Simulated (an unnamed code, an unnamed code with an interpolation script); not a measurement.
# G0W0 band structure of Al2ZnSe4 (I-4), part 3 of 3

G0W0 gives levels on a mesh alone; what do the bands of Al2ZnSe4 (I-4) look like between the points?

unnamed code; LDA, Wannier functions and G0W0, plane waves, PAW. Known limits of the many-body steps: not at the basis limit; no spin-orbit coupling.

So far. Step 3 (Wannier functions (Al:3s Al:3p Se:4p) on 8×8×8): Near the gap the model misses directly solved bands by 3.6 meV r.m.s. and by 82 meV at most in the window tested. This tests the starting bands, not the corrections carried with them. Step 4 (G0W0 at every point of the mesh: 4×4×4 mesh, 688 empty …): The gap on the mesh goes from 2.19 eV to 3.61 eV, a correction of +1.42 eV.

**5. Interpolating the corrections**

A script adds the corrections, carried to the Wannier functions and back, to the LDA levels, along the path and on a 13×13×13 mesh.

* G0W0 gap over the zone: 3.594 eV
* conduction bottom at: Γ
* starting gap over the zone: 2.187 eV
* least direct G0W0 gap: 3.607 eV
* G0W0 gap on the mesh: 3.607 eV
* valence width, start: 5.532 eV
* valence width, G0W0: 5.651 eV
* gap by a rigid shift: 3.607 eV

Levels solved directly plus the interpolated quasiparticle correction. Limits: finite bands, cutoff and mesh; no spin-orbit coupling. Quasiparticle bands along the path, in eV, zero at the valence-band top of each set:

```
     point  band 38  band 39  band 40  band 41  band 42  band 43  band 44
         Γ    -1.69    -0.04    -0.01    -0.01     3.59     3.80     5.13
   halfway    -1.37    -1.07    -0.67    -0.05     4.58     5.24     5.74
         X    -0.95    -0.46    -0.37    -0.08     4.07     4.93     5.57
   halfway    -0.95    -0.63    -0.38    -0.15     4.32     5.09     5.42
         P    -0.95    -0.83    -0.38    -0.20     4.76     5.08     5.27
   halfway    -1.21    -0.98    -0.59    -0.39     5.07     5.31     5.61
         N    -1.50    -1.07    -0.97    -0.38     5.49     5.70     5.74
   halfway    -1.54    -1.15    -0.39    -0.17     4.83     4.89     5.16
         Γ    -1.69    -0.04    -0.01    -0.01     3.59     3.80     5.13
   halfway    -1.53    -1.00    -0.33    -0.33     4.17     4.74     4.77
         M    -1.39    -1.39    -0.63    -0.63     3.82     3.82     4.35
   halfway    -1.56    -1.15    -0.78    -0.52     4.02     4.37     4.74
         S    -1.53    -1.35    -0.66    -0.30     4.68     5.31     5.46
jump to S0    -1.53    -1.35    -0.66    -0.30     4.68     5.31     5.46
   halfway    -1.49    -1.09    -0.61    -0.30     5.16     5.24     5.76
         Γ    -1.69    -0.04    -0.01    -0.01     3.59     3.80     5.13
 jump to X    -0.95    -0.46    -0.37    -0.08     4.07     4.93     5.57
   halfway    -0.96    -0.51    -0.39    -0.15     4.14     4.99     5.76
         R    -1.00    -0.62    -0.45    -0.30     4.33     5.16     6.10
 jump to G    -1.00    -0.63    -0.45    -0.30     4.33     5.17     6.11
   halfway    -1.25    -1.05    -0.77    -0.58     4.50     4.62     4.99
         M    -1.39    -1.39    -0.63    -0.63     3.82     3.82     4.35
```

The same for LDA:

```
point  band 38  band 39  band 40  band 41  band 42  band 43  band 44
    Γ    -1.63    -0.04     0.00     0.00     2.19     2.69     3.84
    X    -0.93    -0.43    -0.32    -0.05     2.66     3.56     4.18
    P    -0.92    -0.82    -0.34    -0.16     3.34     3.70     3.90
    N    -1.44    -1.02    -0.93    -0.35     4.16     4.36     4.44
    Γ    -1.63    -0.04     0.00     0.00     2.19     2.69     3.84
    M    -1.34    -1.34    -0.58    -0.58     2.71     2.71     3.04
    S    -1.46    -1.29    -0.61    -0.27     3.45     3.99     4.13
   S0    -1.46    -1.29    -0.61    -0.27     3.45     3.99     4.13
    Γ    -1.63    -0.04     0.00     0.00     2.19     2.69     3.84
    X    -0.93    -0.43    -0.32    -0.05     2.66     3.56     4.18
    R    -0.99    -0.61    -0.42    -0.27     2.98     3.82     4.75
    G    -0.99    -0.61    -0.42    -0.27     2.98     3.82     4.75
    M    -1.34    -1.34    -0.58    -0.58     2.71     2.71     3.04
```

Minima of the lowest conduction band, from levels solved directly at the displaced points, plus the interpolated correction; masses are left empty at degenerate points, on flat bands and where the interpolated correction rules the curvature; G0W0 masses are rough. Conduction valleys, by row:

```
point  k (reciprocal lattice)  valleys in the zone  G0W0 level above the valence top (eV)  LDA level above the valence top (eV)  G0W0 principal masses (m_e)  LDA principal masses (m_e)
    Γ       0.000 0.000 0.000                    1                                  3.594                                 2.187                            -           0.159 0.159 0.215
    M    -0.500 -0.500 -0.500                    1                                  3.821                                 2.707                            -                           -
    X      0.000 0.000 -0.500                    2                                  4.068                                 2.663            0.162 0.282 0.590           0.173 0.279 0.451
```

Second differences of levels solved directly at the displaced points, plus the interpolated correction, at the quasiparticle band edges; no spin-orbit coupling; left empty where the band is flat or the interpolated correction rules the curvature. Effective masses, by row:

```
 carrier               point  Cartesian direction  band  LDA mass (m_e)  G0W0 mass (m_e)
    hole  -0.001 0.001 0.121                  100    41           0.638            0.538
    hole  -0.001 0.001 0.121                  010    41           0.639            0.522
    hole  -0.001 0.001 0.121                  001    41           0.962            0.901
electron                   Γ                  100    42           0.158            0.175
electron                   Γ                  010    42           0.158            0.178
electron                   Γ                  110    42           0.158            0.174
```

The density of states has structure finer than the step of the table below, so its rows give means over 0.5 eV, whole bins alone (the curve runs from -7 to 6.1 eV). Peaks (eV: height): G0W0 -5.30: 4.71, -3.30: 4.96, -2.50: 5.71, -1.60: 6.64, -0.30: 6.54, 5.30: 6.99; LDA -5.20: 4.97, -3.30: 4.81, -2.40: 5.77, -1.60: 6.85, -0.30: 6.62, 4.00: 7.08.

Wannier model on a dense mesh, Gaussian width 0.15 eV. Limits: finite bands, cutoff and mesh; no spin-orbit coupling. Density of states against energy, zero at the valence-band top of each set; means over each step; values in states/eV/cell:

```
energy (eV)     G0W0      LDA
       -6.5        0        0
       -6.0   0.0238  0.00355
       -5.5     2.64     2.05
       -5.0     3.73     4.22
       -4.5     2.64     2.73
       -4.0     1.83     1.77
       -3.5     3.53     3.03
       -3.0     4.70     4.55
       -2.5     5.20     5.26
       -2.0     5.09     4.99
       -1.5     6.12     6.39
       -1.0     4.90     5.05
       -0.5     5.23     5.24
        0.0     2.36     2.71
        0.5  0.00330  0.00444
        1.0        0        0
        1.5        0        0
        2.0        0  0.00486
        2.5        0    0.161
        3.0        0     1.53
        3.5   0.0306     3.84
        4.0    0.655     6.31
        4.5     2.31     3.52
        5.0     4.77     2.78
        5.5     5.76     2.95
```

Corrections by starting level (eV, on the run's own energy scale, so only their differences matter):

```
start  correction
-5.53       −0.72
-4.99       −0.68
-4.17       −0.68
-3.27       −0.78
-2.63       −0.78
-2.13       −0.78
-1.70       −0.78
-1.35       −0.75
-0.93       −0.74
-0.43       −0.74
-0.04       −0.72
 2.19       +0.69
 3.46       +0.57
 3.96       +0.57
 4.36       +0.65
 5.22       +0.48
 5.71       +0.56
```

**6. LDA+SOC bands, for comparison**

The many-body steps leave out spin-orbit coupling, so its effect is taken from a two-component run, with twice the bands.

This step: DFT, LDA with spin-orbit coupling, plane waves, PAW; PAW set soft_1.

input.yaml

```yaml
crystal:
  lattice:
    - [-2.7515, 2.7515, 5.45]
    - [2.7515, -2.7515, 5.45]
    - [2.7515, 2.7515, -5.45]
  atoms:
    - { symbol: Al, position: [0.75, 0.25, 0.5] }
    - { symbol: Al, position: [0.5, 0.5, 0.0] }
    - { symbol: Zn, position: [0.0, 0.0, 0.0] }
    - { symbol: Se, position: [0.38, 0.39, 0.51] }
    - { symbol: Se, position: [0.61, 0.12, 0.99] }
    - { symbol: Se, position: [0.88, 0.87, 0.49] }
    - { symbol: Se, position: [0.13, 0.62, 0.01] }
kpoints:
  mp_grid: { grid: [4, 4, 4] }
  band_path:
    path:
      - [[0.0, 0.0, 0.0], [0.0, 0.0, 0.5], [0.25, 0.25, 0.25], [0.0, 0.5, 0.0], [0.0, 0.0, 0.0], [0.5, 0.5, -0.5], [0.31372151, 0.68627849, -0.31372151]]
      - [[-0.31372151, 0.31372151, 0.31372151], [0.0, 0.0, 0.0]]
      - [[0.0, 0.0, 0.5], [-0.12744301, 0.12744301, 0.5]]
      - [[0.5, 0.5, -0.12744301], [0.5, 0.5, -0.5]]
    npoints: 10
hamiltonian:
  xc: lda
  pseudopotentials: { kind: paw_fr, paw: { folder: soft_1 }, xc_functional: pbe }
scf:
  occupations: { method: fermi_dirac, width: 0.02 }
  n_extra_bands: 12
magnetization:
  noncollinear: true
  spin_orbit: true
output:
  eigenvalues: true
  forces: true
  stress: true
```

On the command line:

```
$ dft run input.yaml --threads 2 --pin off --max-ram 92160MiB --backend cuda --events-out ev --progress --plain --runs-dir out --devices 1 --max-vram 13GiB
```

Numbers of over 12 decimals in the logs are rounded to 6 here.

Output:

```text
[...]
GPUs: using 1 of 1 available (devices: 1).
[...]
non-collinear run that drives no moment, with spin-orbit: no starting moment large enough to seed its density (crystal.atoms[].spin), no starting occupations that ask for one, no magnetisation constraint and no magnetic field, so the semilocal B_xc is pinned to zero
[...]
GPU FFT provider: cuFFT
GPU libraries: cuBLAS 13.8.2, cuFFT 12.4.0, cuSOLVER 12.3.4
Crystal: 7 atoms, lattice volume = 165.042 Å³
Basis set: ecut = 420 eV, 3219 PW (Γ)
Bands: 94, of which v1, the nominal top of the filled ones, is band 82 counted from 1 (81 counted from 0)
Symmetry: 4 space group operations + 4 with time reversal
[...]
k-points: 14 of 64 (time reversal used)
Projection manifold: j_resolved (fully-relativistic pseudo-atomic orbitals)
[...]
GPU buffer pool allocated for 91125 grid points (all kernels)
[...]
SCF iter   1: F=—  HF=-25812.405732 eV  |F-HF|=—  |Δ(HF+E_count)|=         —  Δρ=4.92e-2  dr2=3.18e0  dr2_m=0.00e0 (ungated)  ethr=3.10e-3  |M|=0.00e0 ∫|m|=0.00e0 μB  |m|>n=0.0e0 m-floor=0.0e0 τ_xc=0.0e0  β_m=0.30  ⟨swp⟩=7.6  Hψ=6424  notcnv=0
[...]
spin=Noncollinear: Resta preconditioning applied to the charge; magnetization (m_x, m_y, m_z) channels mix plain (no charge-response kernel on spin).
[...]
site 1: m = (+0.0000, +0.0000, +0.0000) μB, |m| = 0.0000 μB  (R = 0.98 Å)
  site 2: m = (+0.0000, +0.0000, +0.0000) μB, |m| = 0.0000 μB  (R = 1.01 Å)
  site 3: m = (+0.0000, +0.0000, +0.0000) μB, |m| = 0.0000 μB  (R = 0.98 Å)
  site 4: m = (+0.0000, +0.0000, +0.0000) μB, |m| = 0.0000 μB  (R = 0.98 Å)
  site 5: m = (+0.0000, +0.0000, +0.0000) μB, |m| = 0.0000 μB  (R = 0.98 Å)
  site 6: m = (+0.0000, +0.0000, +0.0000) μB, |m| = 0.0000 μB  (R = 0.98 Å)
Free energy (F): -25811.343704 eV
[...]
Internal energy: -25811.343704 eV  (E = F + TS)
E sigma→0 (E₀):  -25811.343704 eV
Fermi energy:    6.530786 eV
[...]
--- Forces (eV/Å), atoms counted from 1 ---
  atom   1  Al    -0.00000000    -0.00000000     0.00000000
  atom   2  Al     0.00000000     0.00000000     0.00000000
  atom   3  Zn     0.00000000    -0.00000000     0.00000000
  atom   4  Se     0.05909058    -0.27379105     0.11289237
  atom   5  Se    -0.27379105    -0.05909058    -0.11289237
  atom   6  Se    -0.05909058     0.27379105     0.11289237
  atom   7  Se     0.27379105     0.05909058    -0.11289237
  max |Σ_I F_I| component: 2.78e-17 eV/Å
--- Stress (GPa, compression-positive) ---
       -0.279335      -0.000000      -0.000000
        0.000000      -0.279335      -0.000000
       -0.000000      -0.000000      -0.657162
  P = ⅓ Tr σ = -0.4053 GPa (-4.053 kbar)
--- Band table (eV; the first three rows and the last of 14) ---
  k-point 0: bands = [... 78 lower, 5.4725, 5.4725, 5.4989, 5.4989, 7.5579, 7.5579, 8.0639, 8.0639, ... 8 higher]
  k-point 1: bands = [... 78 lower, 4.7176, 4.7606, 5.3583, 5.3631, 8.6662, 8.6851, 9.2403, 9.2643, ... 8 higher]
  k-point 2: bands = [... 78 lower, 5.0929, 5.0929, 5.3335, 5.3335, 8.0341, 8.0341, 8.9316, 8.9316, ... 8 higher]
  k-point 13: bands = [... 78 lower, 4.7485, 4.7485, 4.8495, 4.8495, 8.0680, 8.0680, 8.0861, 8.0861, ... 8 higher]
[key lines of the parts left out:]
SCF converged after 9 iterations
Magnetization: |M| = 0.0000 μB,  M = (+0.0000, +0.0000, +0.0000) μB
```

The job ended after 9 s (1 × NVIDIA H100 80GB HBM3 (shared by 6 runs) with 2 threads of AMD EPYC 7R13 (Zen 3), shared host; peak memory 2 GiB).

Numbers from this step:

```yaml
pressure: -0.4053 GPa
filled_bands: 82
gap: 2.059 eV
valence_top_at: Γ
conduction_bottom_at: Γ
least_direct_gap: 2.059 eV
```

The gap stands −0.13 eV against LDA.

**7. Summary of results**

| Item | Value |
| --- | --- |
| LDA gap | 2.19 eV |
| G0W0 gap over the zone | 3.59 eV, indirect |
| least direct G0W0 gap, in the model | 3.61 eV |
| with the spin-orbit change | 3.47 eV |
| GW settings | 4×4×4 mesh, 688 empty bands, screening to 150 eV, PAW set soft_1 files |
| known limits | not at the basis limit; no spin-orbit coupling |

In words: The Wannier model follows the LDA bands to 4 meV r.m.s. near the gap, and misses by up to 82 meV in the window tested, so levels away from the edges are rougher. The G0W0 gap over the zone is 3.59 eV, indirect, from k = (-0.001, 0.001, 0.121) to Γ; on the mesh alone it is 3.61 eV, and a rigid shift of the LDA bands would give 3.61 eV. The valence width in the model goes from 5.53 eV to 5.65 eV. At the band edge the lightest electron mass is 0.16 m_e at the start and 0.17 m_e in G0W0; the G0W0 masses rest on corrections from the 4×4×4 mesh alone and are rough. LDA+SOC gives a gap of 2.06 eV on the same path, a spin-orbit change of −0.13 eV that would bring the G0W0 gap to 3.47 eV. Bands and cutoff are finite, so the gap is not at the basis limit. The miss can reach some tenths of an eV and take either sign; the mesh is an error of its own. Beside the filled d shell of Zn, one-shot G0W0 from a semilocal start often leaves the gap short. Above the frozen window of the model the interpolated levels need not meet the computed ones, even at points of the mesh.

[Paths, hosts, dates, memory and timing lines, banners, echoed tables and standing remarks are left out of the program output.]

[Logs are printed without paths, hosts, clocks, repeated set-up lines and the standing remarks that a program may print on its own settings, such as how far it seeks lower states.]

[Runs of the session that timed out or met a known fault of the program may be left out.]

[Hosts, paths, dates, database ids (printed as entryN), source tags and the programs' standing remarks are cut or masked in the printed files.]
